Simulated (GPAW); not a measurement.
Records of electronic-structure calculations.

```cif
data_au
_symmetry_space_group_name_H-M 'P 1'
_symmetry_Int_Tables_number 1
_cell_length_a 2.8850
_cell_length_b 2.8850
_cell_length_c 30.2800
_cell_angle_alpha 90.000
_cell_angle_beta 90.000
_cell_angle_gamma 90.000
_cell_volume 252.03
loop_
_atom_site_label
_atom_site_type_symbol
_atom_site_fract_x
_atom_site_fract_y
_atom_site_fract_z
_atom_site_occupancy
Au1 Au 0.50000 0.50000 0.26420 1
Au2 Au 0.00000 0.00000 0.33157 1
Au3 Au 0.50000 0.50000 0.39894 1
Au4 Au 0.00000 0.00000 0.46631 1
Au5 Au 0.50000 0.50000 0.53799 1
Au6 Au 0.00000 0.00000 0.60964 1
Au7 Au 0.50000 0.50000 0.68081 1
Au8 Au 0.00000 0.00000 0.75142 1
_calc_subject 'A 8-layer slab of Au(100): simulated STM images'
_calc_method 'GPAW, PAW setups; slab in vacuum (and 1 further level or step)'
_calc_program 'GPAW 26.7.0'
_calc_settings_of_one_run 'mode pw, cutoff 400 eV, PBE, k mesh (11, 11), fermi-dirac smearing, smearing width 0.1 eV, nbands 160, dipole on, probe 5.8 Å, height 4 Å, STM (-1.5, 2) V'
_calc_cost '2 runs, 32 min in all on 1 thread of Intel Xeon Platinum 8559C (Emerald Rapids), shared host (the runs of this entry)'
_calc_notes 'The measured value for this face is 5.22 eV (as compiled in ”Properties of real metallic surfaces: Effects of density functional semilocality and van der Waals nonlocality”, 2017, arxiv:1702.08515); the relaxed upper face lies 0.078 eV under it with PBE. Measured work functions scatter by a tenth of an eV or more between methods. The clean face reconstructs (W and Mo (100) only when cold), while this slab is an unreconstructed 1×1 cell, so the two are not the same surface. The images are of Tersoff-Hamann type: an s-wave tip, no tip-sample forces, heights closer than in a microscope. The in-plane lattice was kept as typed, which isn’t the functional’s own and leaves some strain; spin-orbit coupling and temperature are left out.'
_calc_work_function_upper_and_lower_face '5.142 and 5.092 eV'
_calc_dipole_along_the_normal '-0.00301 e Å'
_calc_corrugation_at_minus_1p5_v '0.0668 Å'
_calc_corrugation_at_2_v '0.0588 Å'
```

[Logs are printed without paths, hosts, clocks, repeated set-up lines and the standing remarks that a program may print on its own settings, such as how far it seeks lower states.]

[Hosts, paths, dates, database ids (printed as entryN), source tags and the programs' standing remarks are cut or masked in the printed files.]
